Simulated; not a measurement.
# Band gap of GaCuCCl4O (P-1) from density functionals to GW, part 2 of 2

Aim: the gap of GaCuCCl4O (P-1) at several levels of theory on one structure, with the time that each takes.

Density functionals, hybrids and G0W0, plane waves, PAW. Known limits of the many-body steps: finite bands, screening cutoff and k mesh; no spin-orbit coupling in G0W0; d shells not analysed; screening cutoff under 40 eV in some runs.

So far. Step 11 (G0W0@HSE06, 2×2×2 mesh, 412 empty bands, screening to …): Over all 8 irreducible mesh points the G0W0 gap is 6.582 eV, from k = (0.000, -0.500, 0.000) to k = Γ. The HSE06 gap of this run on the mesh is 4.935 eV. The two states that bound the G0W0 gap lie that far apart at the start, so the correction of the gap is 6.582 − 4.935 = +1.647 eV.

In doubt: one-shot GW on d or f shells is unsure (steps 10, 11, 12), so the values of those runs are not to be relied on; masses and optical values from hybrid runs of this build are listed as unsure (step 11), which bears on the screening that GW takes from such a start.

## Step 13: The ladder

Each gap is the least one over the points named; times are wall times on shared hosts, not benchmarks. A G0W0 time includes the run's own self-consistent start. Runs with listed points see these and the mesh alone, so an edge that moves elsewhere is missed. Rows marked * are further runs, not shown as steps, whose inputs differ from the G0W0 step on the same start in the columns given; solver thresholds can differ too. Rows marked ? have an edge level that the program doubts.

| level | mesh | files, cutoff | bands summed, screening | points | gap (eV) | valence top | conduction bottom | least direct gap (eV) | time |
| --- | --- | --- | --- | --- | --- | --- | --- | --- | --- |
| LDA | 4×4×4 | soft_1 PAW, 420 eV | - | mesh and listed points | 3.044 | (0.250, -0.250, 0.250) | Γ | 3.060 | 9.3 s |
| PBEsol | 4×4×4 | soft_1 PAW, 420 eV | - | mesh and listed points | 3.111 | (0.250, -0.250, 0.250) | Γ | 3.128 | 11 s |
| PBE | 4×4×4 | soft_1 PAW, 420 eV | - | mesh and path | 3.150 | (0.000, -0.500, 0.000) | Γ | 3.166 | 20 s |
| PBE+SOC | 4×4×4 | soft_1 PAW, 420 eV | - | mesh and listed points | 3.140 | (0.000, -0.500, 0.000) | Γ | 3.156 | 22 s |
| r2SCAN | 4×4×4 | soft_1 PAW, 500 eV | - | mesh and listed points | 3.584 | (0.000, -0.500, 0.000) | Γ | 3.601 | 15 s |
| HSE06 | 2×2×2 | soft_1 PAW, 420 eV | - | mesh and listed points | 4.935 | (0.000, -0.500, 0.000) | Γ | 4.942 | 62 s |
| PBE0 | 2×2×2 | soft_1 PAW, 420 eV | - | mesh and listed points | 5.695 | (0.000, -0.500, 0.000) | Γ | 5.702 | 59 s |
| DDH-PBE0 | 2×2×2 | soft_1 PAW, 420 eV | - | mesh and listed points | 6.738 | (0.000, -0.500, 0.000) | Γ | 6.738 | 2 min |
| G0W0@PBE*? | 2×2×2 | soft_1 PAW, 420 eV | 215, 30 eV | all 8 irreducible mesh points | 6.844 | (0.000, -0.500, 0.000) | Γ | 6.851 | 11 s |
| G0W0@PBE* | 2×2×2 | soft_1 PAW, 420 eV | 482, 60 eV | all 8 irreducible mesh points | 5.946 | (0.000, -0.500, 0.000) | Γ | 5.958 | 26 s |
| G0W0@PBE | 2×2×2 | soft_1 PAW, 420 eV | 957, 100 eV | all 8 irreducible mesh points | 5.545 | (0.000, -0.500, 0.000) | Γ | 5.563 | 53 s |
| G0W0@HSE06 | 2×2×2 | soft_1 PAW, 420 eV | 482, 60 eV | all 8 irreducible mesh points | 6.582 | (0.000, -0.500, 0.000) | Γ | 6.595 | 2.1 min |
| G0W0@LDA | 2×2×2 | soft_1 PAW, 420 eV | 482, 60 eV | all 8 irreducible mesh points | 5.834 | (0.000, -0.500, 0.000) | Γ | 5.845 | 31 s |

## Step 14: Results

```json
{
 "LDA, over mesh and listed points": "3.044 eV",
 "PBEsol, over mesh and listed points": "3.111 eV",
 "PBE, over mesh and path": "3.150 eV",
 "PBE+SOC, over mesh and listed points": "3.140 eV",
 "r2SCAN, over mesh and listed points": "3.584 eV",
 "HSE06, over mesh and listed points": "4.935 eV",
 "PBE0, over mesh and listed points": "5.695 eV",
 "DDH-PBE0, over mesh and listed points": "6.738 eV",
 "G0W0@PBE (957 bands, 2×2×2), over all 8 irreducible mesh points": "5.545 eV",
 "G0W0@HSE06, over all 8 irreducible mesh points": "6.582 eV",
 "G0W0@LDA, over all 8 irreducible mesh points": "5.834 eV",
 "known limits": "finite bands, screening cutoff and k mesh; no spin-orbit coupling in G0W0; d shells not analysed; screening cutoff under 40 eV in some runs"
}
```

The rows run from 3.044 eV (LDA) to 6.844 eV (G0W0@PBE (215 bands, 2×2×2)). They differ in mesh, plane-wave cutoff, bands and screening cutoff of G0W0 and the points over which the gap was sought as well as in level, so only pairs that share these are like for like. PBEsol against LDA: 3.111 − 3.044 = +0.067 eV, with the same mesh, files and cutoff, and both edges at the same k points. PBE+SOC against PBE: 3.140 − 3.150 = −0.010 eV, with the same mesh, set of files (read in its fully relativistic form for the spin-orbit run) and cutoff, and both edges at the same k points. The spin-orbit run sees mesh and listed points alone, so its gap is an upper bound: the coupling can move an edge off these points, and the change over the zone, its sign included where it is small, is not known. PBE0 against HSE06: 5.695 − 4.935 = +0.760 eV, with the same mesh, files and cutoff, and both edges at the same k points. DDH-PBE0 against PBE0: 6.738 − 5.695 = +1.043 eV, with the same mesh, files and cutoff, and both edges at the same k points. G0W0@HSE06 against G0W0@PBE with 482 bands: 6.582 − 5.946 = +0.636 eV, with the same mesh, files and cutoffs, and both edges at the same k points. G0W0@LDA against G0W0@HSE06 with 482 bands: 5.834 − 6.582 = −0.748 eV, with the same mesh, files and cutoffs, and both edges at the same k points. The dielectric-dependent hybrid took 0.350 of exact exchange, against 0.25 in PBE0. G0W0@PBE (957 bands, 2×2×2) moves the gap of its own start on the mesh by 5.545 − 3.151 = +2.394 eV, between the same two levels. Both edges that PBE shows over mesh and path lie at k points where levels were corrected. Levels at other points were not corrected, so a lower G0W0 gap elsewhere in the zone is not ruled out. G0W0@HSE06 moves the gap of its own start on the mesh by 6.582 − 4.935 = +1.647 eV, between the same two levels. Both edges that HSE06 shows over mesh and listed points lie at k points where levels were corrected. Levels at other points were not corrected, so a lower G0W0 gap elsewhere in the zone is not ruled out. G0W0@LDA moves the gap of its own start on the mesh by 5.834 − 3.045 = +2.789 eV, between the same two levels. Over mesh and listed points, LDA puts the valence top at k = (0.250, -0.250, 0.250), where no G0W0 correction was computed. The G0W0 gap over the whole zone is therefore not known from this run; at its settings it can only be equal to or under the 5.834 eV found, and no correction is carried over from another point. For the start itself the gap is 3.044 eV over mesh and listed points and 3.045 eV on the mesh of the G0W0 run, in runs that differ in mesh (4×4×4 and 2×2×2). What spin-orbit coupling does to the G0W0 levels was not computed, so no sum with the G0W0 gap is formed. For G0W0@PBE: from 215 bands and 30 eV to 957 bands and 100 eV the gap moves by 5.545 − 6.844 = −1.299 eV (rung by rung 6.844, 5.946, 5.545 eV); bands and screening cutoff rise together, so their parts are not told apart. An edge row is in doubt in the run with 215 bands, so no limit is drawn and it is not known. The other G0W0 rows are shown at one basis each (482 bands), so their distance from the limit is not known here. For G0W0@LDA: the program marks 17 of the 64 corrected levels as in doubt (energies apart), neither edge state among them. The G0W0 runs are scalar-relativistic. One-shot GW is known to converge slowly in bands for compounds with shallow d shells. The cell holds Cu and Ga; the filling of the d shell and its place against the gap were not analysed here. No pair of G0W0 runs that differ in the mesh alone is shown (2×2×2 is a supercell whose nearest images lie 14 Å apart), so the error from the mesh is not known here. G0W0@PBE runs of this series with other atomic data on the same mesh, not shown as steps, give 5.957 eV (hard PAW, 1020 eV, 490 bands, screening to 60 eV; the table's row with the same empty bands and screening cutoff has 5.946 eV); where bands and cutoffs differ too, the part of the files is not isolated. A screening cutoff under 40 eV is crude: G0W0@PBE with 215 bands at 30 eV.

Wall times in the study that this comes from, which may hold more runs than are used here (GaCuCCl4O, 16 atoms), all on 1 × NVIDIA H100 80GB HBM3 (shared by up to 6 runs) with 2 threads of AMD EPYC 7R13 (Zen 3), shared host:

| run | level | k-mesh | cutoff | empty bands | screening cutoff | frequencies | wall time |
| --- | --- | --- | --- | --- | --- | --- | --- |
| SCF and bands | PBE | 4×4×4 | 420 eV | – | – | – | 20 s |
| G0W0 | PBE | 2×2×2 | 420 eV | 887 | 100 eV | contour deformation | 53 s |
| SCF and bands | HSE06 | 2×2×2 | 420 eV | – | – | – | 62 s |
| SCF and bands | r2SCAN | 4×4×4 | 500 eV | – | – | – | 15 s |
| SCF and bands | PBE, spin-orbit | 4×4×4 | 420 eV | – | – | – | 22 s |
| G0W0 | PBE | 2×2×2 | 420 eV | 145 | 30 eV | contour deformation | 11 s |
| G0W0 | PBE | 2×2×2 | 420 eV | 412 | 60 eV | contour deformation | 26 s |
| G0W0 | HSE06 | 2×2×2 | 420 eV | 412 | 60 eV | contour deformation | 2.1 min |
| G0W0 | PBE | 2×2×2 | 1020 eV | 412 | 60 eV | contour deformation | 49 s |
| SCF and bands | PBE0 | 2×2×2 | 420 eV | – | – | – | 59 s |
| SCF and bands | LDA | 4×4×4 | 420 eV | – | – | – | 9.3 s |
| SCF and bands | PBEsol | 4×4×4 | 420 eV | – | – | – | 11 s |
| G0W0 | LDA | 2×2×2 | 420 eV | 412 | 60 eV | contour deformation | 31 s |
| SCF and bands | dielectric-dependent PBE0 | 2×2×2 | 420 eV | – | – | – | 2 min |

[Paths, hosts, dates, memory and timing lines, banners, echoed tables and standing remarks are left out of the program output.]

[Logs are printed without paths, hosts, clocks, repeated set-up lines and the standing remarks that a program may print on its own settings, such as how far it seeks lower states.]

[Runs of the session that timed out or met a known fault of the program may be left out.]

[Cells called generated may have been cut or substituted from an entry of the Crystallography Open Database or the Materials Project.]

[Hosts, paths, dates, database ids (printed as entryN), source tags and the programs' standing remarks are cut or masked in the printed files.]

[Where an RPA ε∞ is given, it is that of the G0W0 mesh and is not shown converged in it. Names of k-points follow the symmetry that the program found, which can be lower than the space group named. Band edges on a path are those of the sampled points; other points can move an edge, and change direct to indirect where valleys lie close.]

[Hybrid gaps are those of their k-mesh and are not shown converged in it.]
